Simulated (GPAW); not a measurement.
# Magnetic state of GdRh2 from several starts

Does GdRh2 prefer parallel or opposed moments, or none?

Program: GPAW 26.7.0. Level of theory: PBE with U = 6 eV on Gd f; plane waves with GPAW's PAW setups, scalar-relativistic. Results are calculated unless marked as measured.

Most raw output is cut from this account.

## (1) Starting point

It takes space group Fd-3m (No. 227, cubic). Conventional cell: a = 7.531 Å, b = 7.531 Å, c = 7.531 Å, α = 90.00°, β = 90.00°, γ = 90.00°. Gd has 12 Rh at 3.12 Å and 4 Gd at 3.26 Å nearest. Nearest to Rh lie 6 Rh at 2.66 Å and 6 Gd at 3.12 Å. Farther neighbours are not listed.

The cell comes from a database of computed structures and need not be the stable phase.

## (2) Start 1: ferro ++

Parallel moments need no larger cell; this start tests for a ferromagnetic state only. A Hubbard U of customary size acts on the open shell; it was not fitted to this crystal.

Contents of order1.py:

```python
import json
import numpy as np
from ase import Atoms
from ase.parallel import paropen, parprint
from gpaw import GPAW

atoms = Atoms(['Gd', 'Gd', 'Rh', 'Rh', 'Rh', 'Rh'],
    cell=[[0.0, 3.76566928, 3.76566928],
         [3.76566928, 0.0, 3.76566928],
         [3.76566928, 3.76566928, 0.0]],
    scaled_positions=[[0.75, 0.75, 0.75],
         [0.5, 0.5, 0.5],
         [0.125, 0.125, 0.625],
         [0.125, 0.625, 0.125],
         [0.125, 0.125, 0.125],
         [0.625, 0.125, 0.125]],
    pbc=True,
    magmoms=[7.0, 7.0, 0.0, 0.0, 0.0, 0.0])
atoms.calc = GPAW(mode={'name': 'pw', 'ecut': 700},
    xc='PBE',
    kpts={'size': (8, 8, 8), 'gamma': True},
    occupations={'name': 'fermi-dirac', 'width': 0.05},
    convergence={'density': 1e-05, 'energy': 1e-05},
    maxiter=200,
    setups={'Gd': ':f,6.0'},
    symmetry={'tolerance': 1e-4},
    txt='order1.txt')
e = atoms.get_potential_energy(force_consistent=True)
res = {'free_energy': e, 'energy_sigma0': atoms.get_potential_energy(), 'fermi_energy': atoms.calc.get_fermi_level()}
res['moments'] = atoms.get_magnetic_moments().tolist()
res['total'] = atoms.get_magnetic_moment()
parprint('site moments (muB):', np.round(res['moments'], 3))
parprint(f"total moment: {res['total']:.3f} muB")
parprint(f'free energy: {e:.6f} eV')
atoms.calc.write('order1.gpw')
with paropen('results.json', 'w') as f:
    json.dump(res, f)
```

Launch:

```
$ OMP_NUM_THREADS=1 mpirun -n 4 gpaw python order1.py > order1.log
```

It took 3.9 min on 4 MPI ranks of Arm Neoverse V1, shared host; peak memory 1.7 GiB.

Spin moment in the augmentation sphere by atom:

```tsv
atom	spin moment in the augmentation sphere (μB)
Gd1	6.98
Gd2	6.98
Rh3	-0.11
Rh4	-0.11
Rh5	-0.11
Rh6	-0.11
```

This step gave:

```yaml
magnetization: 14.04 μB
final_state: ferromagnetic
```

After 17 cycles the largest moment stands at 6.98 μB.

## (3) Order 2, typed as antiferro q=(0,0,1/2) +-+-

An opposed order shows whether the pairs that it reverses prefer unlike signs.

This order needs a doubled cell of 12 atoms. Its mesh is chosen so that both cells sample the same points.

Contents of order2.py:

```python
import json
import numpy as np
from ase import Atoms
from ase.parallel import paropen, parprint
from gpaw import GPAW

atoms = Atoms(['Gd', 'Gd', 'Gd', 'Gd', 'Rh', 'Rh', 'Rh', 'Rh', 'Rh', 'Rh', 'Rh', 'Rh'],
    cell=[[0.0, 3.76566928, 3.76566928],
         [3.76566928, 0.0, 3.76566928],
         [7.53133857, 7.53133857, 0.0]],
    scaled_positions=[[0.75, 0.75, 0.375],
         [0.75, 0.75, 0.875],
         [0.5, 0.5, 0.25],
         [0.5, 0.5, 0.75],
         [0.125, 0.125, 0.3125],
         [0.125, 0.125, 0.8125],
         [0.125, 0.625, 0.0625],
         [0.125, 0.625, 0.5625],
         [0.125, 0.125, 0.0625],
         [0.125, 0.125, 0.5625],
         [0.625, 0.125, 0.0625],
         [0.625, 0.125, 0.5625]],
    pbc=True,
    magmoms=[7.0, -7.0, 7.0, -7.0, 0.0, 0.0, 0.0, 0.0, 0.0, 0.0, 0.0, 0.0])
atoms.calc = GPAW(mode={'name': 'pw', 'ecut': 700},
    xc='PBE',
    kpts={'size': (8, 8, 4), 'gamma': True},
    occupations={'name': 'fermi-dirac', 'width': 0.05},
    convergence={'density': 1e-05, 'energy': 1e-05},
    maxiter=200,
    setups={'Gd': ':f,6.0'},
    symmetry={'tolerance': 1e-4},
    txt='order2.txt')
e = atoms.get_potential_energy(force_consistent=True)
res = {'free_energy': e, 'energy_sigma0': atoms.get_potential_energy(), 'fermi_energy': atoms.calc.get_fermi_level()}
res['moments'] = atoms.get_magnetic_moments().tolist()
res['total'] = atoms.get_magnetic_moment()
parprint('site moments (muB):', np.round(res['moments'], 3))
parprint(f"total moment: {res['total']:.3f} muB")
parprint(f'free energy: {e:.6f} eV')
atoms.calc.write('order2.gpw')
with paropen('results.json', 'w') as f:
    json.dump(res, f)
```

Launch:

```
$ OMP_NUM_THREADS=1 mpirun -n 4 gpaw python order2.py > order2.log
```

Wall time 42 min (4 MPI ranks); peak memory 4.8 GiB.

The run was cut off at its time limit.

It was cut off while still iterating. More time helps where the residual falls; where it has stalled, the mixing must change.

## (4) Order 3, typed as antiferro q=(0,1/2,1/2) +-+-

This order needs a doubled cell of 12 atoms. Its mesh is chosen so that both cells sample the same points.

Contents of order3.py:

```python
import json
import numpy as np
from ase import Atoms
from ase.parallel import paropen, parprint
from gpaw import GPAW

atoms = Atoms(['Gd', 'Gd', 'Gd', 'Gd', 'Rh', 'Rh', 'Rh', 'Rh', 'Rh', 'Rh', 'Rh', 'Rh'],
    cell=[[0.0, 3.76566928, 3.76566928],
         [7.53133857, 0.0, 7.53133857],
         [7.53133857, 3.76566928, 3.76566928]],
    scaled_positions=[[0.75, 0.0, 0.75],
         [0.75, 0.5, 0.75],
         [0.5, 0.0, 0.5],
         [0.5, 0.5, 0.5],
         [0.125, 0.75, 0.625],
         [0.125, 0.25, 0.625],
         [0.125, 0.25, 0.125],
         [0.125, 0.75, 0.125],
         [0.125, 0.0, 0.125],
         [0.125, 0.5, 0.125],
         [0.625, 0.0, 0.125],
         [0.625, 0.5, 0.125]],
    pbc=True,
    magmoms=[7.0, -7.0, 7.0, -7.0, 0.0, 0.0, 0.0, 0.0, 0.0, 0.0, 0.0, 0.0])
atoms.calc = GPAW(mode={'name': 'pw', 'ecut': 700},
    xc='PBE',
    kpts={'size': (8, 4, 8), 'gamma': True},
    occupations={'name': 'fermi-dirac', 'width': 0.05},
    convergence={'density': 1e-05, 'energy': 1e-05},
    maxiter=200,
    setups={'Gd': ':f,6.0'},
    symmetry={'tolerance': 1e-4},
    txt='order3.txt')
e = atoms.get_potential_energy(force_consistent=True)
res = {'free_energy': e, 'energy_sigma0': atoms.get_potential_energy(), 'fermi_energy': atoms.calc.get_fermi_level()}
res['moments'] = atoms.get_magnetic_moments().tolist()
res['total'] = atoms.get_magnetic_moment()
parprint('site moments (muB):', np.round(res['moments'], 3))
parprint(f"total moment: {res['total']:.3f} muB")
parprint(f'free energy: {e:.6f} eV')
atoms.calc.write('order3.gpw')
with paropen('results.json', 'w') as f:
    json.dump(res, f)
```

Launch:

```
$ OMP_NUM_THREADS=1 mpirun -n 4 gpaw python order3.py > order3.log
```

It took 44 min on 4 MPI ranks; peak memory 7.8 GiB.

The program warns that the cell vectors are strongly skewed. A reduced cell would be the safer input.

The run was cut off at its time limit.

The skewed cell forces a large grid; a reduced cell would run far faster.

## (5) Order 4, typed as no spin polarisation

This run holds no moments, which gives a state to set the others against.

Contents of nospin.py:

```python
import json
import numpy as np
from ase import Atoms
from ase.parallel import paropen, parprint
from gpaw import GPAW

atoms = Atoms(['Gd', 'Gd', 'Rh', 'Rh', 'Rh', 'Rh'],
    cell=[[0.0, 3.76566928, 3.76566928],
         [3.76566928, 0.0, 3.76566928],
         [3.76566928, 3.76566928, 0.0]],
    scaled_positions=[[0.75, 0.75, 0.75],
         [0.5, 0.5, 0.5],
         [0.125, 0.125, 0.625],
         [0.125, 0.625, 0.125],
         [0.125, 0.125, 0.125],
         [0.625, 0.125, 0.125]],
    pbc=True)
atoms.calc = GPAW(mode={'name': 'pw', 'ecut': 700},
    xc='PBE',
    kpts={'size': (8, 8, 8), 'gamma': True},
    occupations={'name': 'fermi-dirac', 'width': 0.05},
    convergence={'density': 1e-05, 'energy': 1e-05},
    maxiter=200,
    setups={'Gd': ':f,6.0'},
    symmetry={'tolerance': 1e-4},
    txt='nospin.txt')
e = atoms.get_potential_energy(force_consistent=True)
res = {'free_energy': e, 'energy_sigma0': atoms.get_potential_energy(), 'fermi_energy': atoms.calc.get_fermi_level()}
parprint(f'free energy: {e:.6f} eV')
atoms.calc.write('nospin.gpw')
with paropen('results.json', 'w') as f:
    json.dump(res, f)
```

Launch:

```
$ OMP_NUM_THREADS=1 mpirun -n 4 gpaw python nospin.py > nospin.log
```

Wall time 3.2 min (4 MPI ranks); peak memory 1.4 GiB.

Numbers from this step:

```
final state : non-magnetic (no spin polarisation)
```

It lies 12029 meV a seeded atom over the first start.

## (6) The states side by side

These are free energies at a smearing of 0.05 eV, so its entropy term is in the differences. They are divided by the number of seeded atoms, so that cells of unlike size compare. Wavevectors q in the names are fractions of the reciprocal vectors of the first run's cell.

Orders:

```tsv
start	final state	typed order kept	energy over the lowest (meV a seeded atom)	largest site moment (μB)	net moment (μB a primitive cell)	mesh matched	CPU time (s)
ferro ++	ferromagnetic	yes	0	6.983	14.04	yes	939.8
no spin polarisation	non-magnetic	-	12029	0	0	yes	768.6
```

## (7) Summary of results

```yaml
lower_run: with moments
largest_site_moment: 6.98 μB
next_state: non-magnetic, 12029 meV a seeded atom higher
run_without_spin_seeds_over_the_lowest: 12029 meV a seeded atom
```

In words: No opposed order could be compared. The parallel start holds moments up to 6.98 μB. 2 starts gave no converged result and are missing from the ranking; a lower order may hide there. Under a U a spinless open shell is left with part-filled orbitals, which the U penalises, so its energy is no clean measure of what the moments gain. No antiferromagnetic order was obtained, so the session says nothing on how the moments order. The f shell is half filled, so the spin-only picture is fair.

[Logs and program files are shortened in this print: banners, set-up blocks, solver, clock and traceback lines can be left out without a mark of their own.]

[Logs are printed without paths, hosts, clocks, repeated set-up lines and the standing remarks that a program may print on its own settings, such as how far it seeks lower states.]

[Hosts, paths, dates, database ids (printed as entryN), source tags and the programs' standing remarks are cut or masked in the printed files.]

[Where a cell is said to come from a database of computed structures, the database is the Materials Project.]
